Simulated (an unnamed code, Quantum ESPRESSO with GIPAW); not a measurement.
# YOF: from the crystal structure to its NMR spectrum

What would the 19F NMR spectrum of YOF look like, and which site gives which line?

Calculated with Quantum ESPRESSO with GIPAW 8.0dev (patched build); DFT, PBE, plane-wave PAW (pslibrary 1.0.0 recipes), scalar-relativistic, GIPAW; a patched development version of the program.

### 1. Starting point

Symmetry: P4/nmm, No. 129, tetragonal system. Conventional cell: a = 3.832 Å, b = 3.832 Å, c = 5.447 Å, α = 90.00°, β = 90.00°, γ = 90.00°. Nearest to Y lie 4 O at 2.23 Å and 4 F at 2.48 Å. F has 4 Y at 2.48 Å nearest. Nearest to O lie 4 Y at 2.23 Å. Farther neighbours and most contacts between anions are not listed.

The cell is a computed entry of the Materials Project; it need not be the form that is stable at ambient conditions.

A relaxation of the atoms beforehand (unnamed code) moved none by more than 0.003 Å.

### 2. Self-consistent run

The shielding is a linear response of the occupied states, which this run provides. It is converged far beyond what an energy needs, since the response uses the wavefunctions themselves. No empty states are asked for: the response is solved without them. The mesh has a spacing of 0.41 Å⁻¹ at most. The PAW files were made with ld1.x from the pslibrary 1.0.0 recipes, with GIPAW reconstruction switched on.

scf.in reads:

```
&control
  calculation = 'scf'
  prefix = 'x'
  outdir = './tmp/'
  pseudo_dir = './'
/
&system
  ibrav = 0
  nat = 6
  ntyp = 3
  ecutwfc = 55
  ecutrho = 330
  nbnd = 24
/
&electrons
  conv_thr = 1.0d-10
  mixing_beta = 0.7
  electron_maxstep = 100
/
ATOMIC_SPECIES
  Y 88.906 Y.pbe-spn-kjpaw_psl.1.0.0-gipaw.UPF
  F 18.998 F.pbe-n-kjpaw_psl.1.0.0-gipaw.UPF
  O 15.999 O.pbe-n-kjpaw_psl.1.0.0-gipaw.UPF
CELL_PARAMETERS angstrom
  3.83226895 0.00000000 0.00000000
  0.00000000 3.83226895 0.00000000
  0.00000000 0.00000000 5.44665878
ATOMIC_POSITIONS crystal
  Y 0.00000000 0.50000000 0.28900431
  Y 0.50000000 -0.00000000 0.71099569
  F -0.00000000 0.00000000 0.00000000
  F 0.50000000 0.50000000 -0.00000000
  O 0.50000000 0.50000000 0.50000000
  O 0.00000000 -0.00000000 0.50000000
K_POINTS automatic
  4 4 3 1 1 1
```

Run with:

```bash
$ mpirun -np 2 pw.x -nk 2 -in scf.in > scf.out
```

Output:

```text
using ibrav=0 with symmetry is DISCOURAGED, use correct ibrav instead

     bravais-lattice index     =            0
     lattice parameter (alat)  =       7.2419  a.u.
     unit-cell volume          =     539.8073 (a.u.)^3
     number of atoms/cell      =            6
     number of atomic types    =            3
     number of electrons       =        48.00
     number of Kohn-Sham states=           24
     kinetic-energy cutoff     =      55.0000  Ry
     charge density cutoff     =     330.0000  Ry
     scf convergence threshold =      1.0E-10
     mixing beta               =       0.7000
     number of iterations used =            8  plain     mixing
     Exchange-correlation= SLA-PW-PBX-PBC
                           (   1   4   3   4   0   0   0)
[...]
Y                11.00    88.90600     Y ( 1.00)
     F                 7.00    18.99800     F ( 1.00)
     O                 6.00    15.99900     O ( 1.00)

     16 Sym. Ops., with inversion, found ( 8 have fractional translation)
[...]
number of k points=     6
[...]
Dense  grid:    54627 G-vectors     FFT dimensions: (  48,  48,  60)

     Smooth grid:    29757 G-vectors     FFT dimensions: (  36,  36,  50)

     Check: negative core charge=   -0.000004

     Initial potential from superposition of free atoms

     starting charge      47.9918, renormalised to      48.0000
     Starting wfcs are   42 randomized atomic wfcs

     Self-consistent Calculation

     iteration #  1     ecut=    55.00 Ry     beta= 0.70
     Davidson diagonalization with overlap
     ethr =  1.00E-02,  avg # of iterations =  1.0

     total energy              =    -767.44920536 Ry
     estimated scf accuracy    <       1.72248576 Ry

     iteration #  2     ecut=    55.00 Ry     beta= 0.70
     Davidson diagonalization with overlap
     ethr =  3.59E-03,  avg # of iterations =  5.0

     total energy              =    -767.98931102 Ry
     estimated scf accuracy    <       2.27217711 Ry

     iteration #  3     ecut=    55.00 Ry     beta= 0.70
     Davidson diagonalization with overlap
     ethr =  3.59E-03,  avg # of iterations =  5.5

     total energy              =    -768.22312797 Ry
     estimated scf accuracy    <       0.11472262 Ry

[...]
total energy              =    -768.35688338 Ry
[...]
iteration # 29     ecut=    55.00 Ry     beta= 0.70
     Davidson diagonalization with overlap
     ethr =  4.22E-13,  avg # of iterations =  1.7

     total energy              =    -768.35688338 Ry
     estimated scf accuracy    <          1.3E-10 Ry

     iteration # 30     ecut=    55.00 Ry     beta= 0.70
     Davidson diagonalization with overlap
     ethr =  2.61E-13,  avg # of iterations =  5.0

     End of self-consistent calculation
     [one-electron energies left out]

!    total energy              =    -768.35688338 Ry
     total all-electron energy =    -14243.122626 Ry
     estimated scf accuracy    <          7.1E-11 Ry

     The total energy is the sum of the following terms:
     one-electron contribution =     -78.67612193 Ry
     hartree contribution      =      70.37548816 Ry
     xc contribution           =     -70.45321582 Ry
     ewald contribution        =    -246.14836956 Ry
     one-center paw contrib.   =    -443.45466423 Ry

     convergence has been achieved in  30 iterations
[...]
JOB DONE.
```

Wall time 31 s (2 MPI ranks of Arm Neoverse V2, shared host); peak memory 0.35 GiB; 61 s of CPU time.

It converged in 30 cycles to an estimated accuracy of 7e-11 Ry, on 6 irreducible k-points.

### 3. GIPAW: job nmr

A uniform field breaks periodicity, so gipaw.x applies it as a wave of small q and takes the limit. It solves for the first-order states, builds the induced current and gets the field at each nucleus by Biot–Savart; the PAW spheres add what the smooth waves miss near the nuclei. pawproj makes the reconstruction use the PAW data sets' own projectors.

nmr.in reads:

```
&inputgipaw
  job = 'nmr'
  prefix = 'x'
  tmp_dir = './tmp/'
  restart_mode = 'from_scratch'
  verbosity = 'low'
  q_gipaw = 0.01
  spline_ps = .true.
  conv_threshold = 1.0d-14
  use_nmr_macroscopic_shape = .true.
  pawproj(1) = .true.
  pawproj(2) = .true.
  pawproj(3) = .true.
/
```

Run with:

```bash
$ mpirun -np 2 gipaw.x -nk 2 -in nmr.in > nmr.out
```

Output:

```text
[banner, memory and clock lines left out]
[a note of our patched build left out]

     Parallelizing q-star over 1 images

     IMPORTANT: XC functional enforced from input :
     Exchange-correlation= PBE
                           (   1   4   3   4   0   0   0)
     Any further DFT definition will be discarded
     Please, verify this is what you really want

     Check: negative core charge=   -0.000004
[...]
projs nearly linearly dependent: l=0  n1,n2= 1, 2  s=  0.99281436
[...]
alpha_pv=     79.6966 eV

     spline_ps is .false., expect some extrapolation errors

     q-space interpolation up to    66.00 Rydberg

     GIPAW job: nmr
     NMR macroscopic correction: yes
             0.6667          0.0000          0.0000
             0.0000          0.6667          0.0000
             0.0000          0.0000          0.6667
[...]
Computing the magnetic susceptibility     isolve=0    ethr=  0.1000E-13
     Starting from scratch
     k-point #    1 of     3      pool #  1    cpu time:       2.0
[...]
End of magnetic susceptibility calculation

     f-sum rule (1st term):
           -47.8207          0.0000          0.0000
             0.0000        -47.8207          0.0000
             0.0000          0.0000        -47.8209

     f-sum rule (2nd term):
            -1.1592          0.0000          0.0000
             0.0000         -1.1592          0.0000
             0.0000          0.0000         -1.1562

     f-sum rule (should be   -48.9749):
           -48.9799          0.0000          0.0000
             0.0000        -48.9799          0.0000
             0.0000          0.0000        -48.9771

[... susceptibilities left out ...]
     Contributions to the NMR chemical shifts: -------------------------------

     Macroscopic shape contribution in ppm:                    6.98
             6.8849         -0.0000         -0.0000
            -0.0000          6.8849         -0.0000
            -0.0000         -0.0000          7.1738

     Core contribution in ppm:

     Atom  1  Y   pos: (  0.000000  0.500000  0.410751)  core sigma:        3554.39
     Atom  2  Y   pos: (  0.500000  0.000000  1.010511)  core sigma:        3554.39
     Atom  3  F   pos: (  0.000000  0.000000  0.000000)  core sigma:         306.42
     Atom  4  F   pos: (  0.500000  0.500000  0.000000)  core sigma:         306.42
     Atom  5  O   pos: (  0.500000  0.500000  0.710631)  core sigma:         271.07
     Atom  6  O   pos: (  0.000000  0.000000  0.710631)  core sigma:         271.07

     Bare contribution in ppm:

     Atom  1  Y   pos: (  0.000000  0.500000  0.410751)  bare sigma:          65.36
[...]
Atom  2  Y   pos: (  0.500000  0.000000  1.010511)  bare sigma:          65.36
[...]
Atom  3  F   pos: (  0.000000  0.000000  0.000000)  bare sigma:          78.29
[...]
Atom  4  F   pos: (  0.500000  0.500000  0.000000)  bare sigma:          78.29
[...]
Atom  5  O   pos: (  0.500000  0.500000  0.710631)  bare sigma:         -63.60
[...]
Atom  6  O   pos: (  0.000000  0.000000  0.710631)  bare sigma:         -63.60
[...]
Diamagnetic contribution in ppm:

     Atom  1  Y   pos: (  0.000000  0.500000  0.410751)  dia sigma:         -28.55
[...]
Atom  2  Y   pos: (  0.500000  0.000000  1.010511)  dia sigma:         -28.55
[...]
Atom  3  F   pos: (  0.000000  0.000000  0.000000)  dia sigma:          43.06
[...]
Atom  4  F   pos: (  0.500000  0.500000  0.000000)  dia sigma:          43.06
[...]
Atom  5  O   pos: (  0.500000  0.500000  0.710631)  dia sigma:          17.51
[...]
Atom  6  O   pos: (  0.000000  0.000000  0.710631)  dia sigma:          17.51
[...]
Paramagnetic contribution in ppm:

     Atom  1  Y   pos: (  0.000000  0.500000  0.410751)  para sigma:       -1967.26
[...]
Atom  2  Y   pos: (  0.500000  0.000000  1.010511)  para sigma:       -1967.26
[...]
Atom  3  F   pos: (  0.000000  0.000000  0.000000)  para sigma:         106.19
[...]
Atom  4  F   pos: (  0.500000  0.500000  0.000000)  para sigma:         106.19
[...]
Atom  5  O   pos: (  0.500000  0.500000  0.710631)  para sigma:        -207.47
[...]
Atom  6  O   pos: (  0.000000  0.000000  0.710631)  para sigma:        -207.47
[...]
Paramagnetic US occ-occ contribution in ppm:

     Atom  1  Y   pos: (  0.000000  0.500000  0.410751)  para_oo sigma:          -7.51
[...]
Atom  2  Y   pos: (  0.500000  0.000000  1.010511)  para_oo sigma:          -7.51
[...]
Atom  3  F   pos: (  0.000000  0.000000  0.000000)  para_oo sigma:           0.06
[...]
Atom  4  F   pos: (  0.500000  0.500000  0.000000)  para_oo sigma:           0.06
[...]
Atom  5  O   pos: (  0.500000  0.500000  0.710631)  para_oo sigma:           0.48
[...]
Atom  6  O   pos: (  0.000000  0.000000  0.710631)  para_oo sigma:           0.48
[...]
Paramagnetic US L_R Q_R contribution in ppm:

     Atom  1  Y   pos: (  0.000000  0.500000  0.410751)  para_lq sigma:         929.67
[...]
Atom  2  Y   pos: (  0.500000  0.000000  1.010511)  para_lq sigma:         929.67
[...]
Atom  3  F   pos: (  0.000000  0.000000  0.000000)  para_lq sigma:        -307.34
[...]
Atom  4  F   pos: (  0.500000  0.500000  0.000000)  para_lq sigma:        -307.34
[...]
Atom  5  O   pos: (  0.500000  0.500000  0.710631)  para_lq sigma:        -213.66
[...]
Atom  6  O   pos: (  0.000000  0.000000  0.710631)  para_lq sigma:        -213.66
[...]
Total NMR chemical shifts in ppm: ---------------------------------------
     (adopting the Simpson convention for anisotropy and asymmetry)-----------

     Atom  1  Y   pos: (  0.000000  0.500000  0.410751)  Total sigma:        2553.07
          2532.3494          0.0000          0.0000
            -0.0000       2532.3494         -0.0000
            -0.0000         -0.0000       2594.5187

     Y       1    anisotropy:     62.17    eta:    0.0000
[...]
Atom  2  Y   pos: (  0.500000  0.000000  1.010511)  Total sigma:        2553.07
[... its tensor is left out ...]
     Atom  3  F   pos: (  0.000000  0.000000  0.000000)  Total sigma:         233.65
           237.9972          0.0000          0.0000
             0.0000        237.9972         -0.0000
            -0.0000         -0.0000        224.9477

     F       3    anisotropy:    -13.05    eta:    0.0000
[...]
Atom  4  F   pos: (  0.500000  0.500000  0.000000)  Total sigma:         233.65
[... its tensor is left out ...]
     Atom  5  O   pos: (  0.500000  0.500000  0.710631)  Total sigma:        -188.68
          -193.4921          0.0000          0.0000
            -0.0000       -193.4921         -0.0000
            -0.0000         -0.0000       -179.0425

     O       5    anisotropy:     14.45    eta:    0.0000
[...]
Atom  6  O   pos: (  0.000000  0.000000  0.710631)  Total sigma:        -188.68
[... its tensor is left out ...]
```

The job ended after 2.3 min (2 MPI ranks; peak memory 0.29 GiB).

The f-sum rule is met to 0.0050 of 49.0 (0.01 %). Converged shieldings require that this miss be small, but a small miss does not prove them.

From the symmetric part of each tensor, with principal values σ11 ≤ σ22 ≤ σ33: σ_iso is their mean, the span is σ33 − σ11 and the skew 3(σ_iso − σ22)/span. (gipaw.x prints an anisotropy in another convention.)

| site | atom no. | atoms in cell | σ_iso (ppm) | span (ppm) | skew |
| --- | --- | --- | --- | --- | --- |
| Y | 1 | 2 | 2546.1 | 61.9 | 1.00 |
| F | 3 | 2 | 226.7 | 13.3 | -1.00 |
| O | 5 | 2 | -195.7 | 14.2 | 1.00 |

The printed totals hold a macroscopic shape term of 7.0 ppm, which is taken off the shieldings here and below (some reference lines add a sphere's term back, as they say). It is the term of a spherical sample, from the valence susceptibility, a rough estimate, since the susceptibility converges slowly and lacks part of the PAW terms. Differences within the crystal don't depend on it, but shieldings of different compounds can't be compared to better than a few ppm without it.

An axis of order three or more runs through Y, F and O, so two principal values coincide and the skew is ±1. In this run the largest span among the lighter atoms is that of O (site symmetry -4m2), with principal values -200.4, -200.4 and -186.2 ppm.

[end of part 1 of 2]

[Banner, clock, file and message-heading lines were taken out of the pw.x and gipaw.x logs.]

[Logs are printed without paths, hosts, clocks, repeated set-up lines and the standing remarks that a program may print on its own settings, such as how far it seeks lower states.]

[Hosts, paths, dates, database ids (printed as entryN), source tags and the programs' standing remarks are cut or masked in the printed files.]

[Where no reference line passes its bar on scatter, no shift is given, so a measured shift of this compound may stand uncompared.]
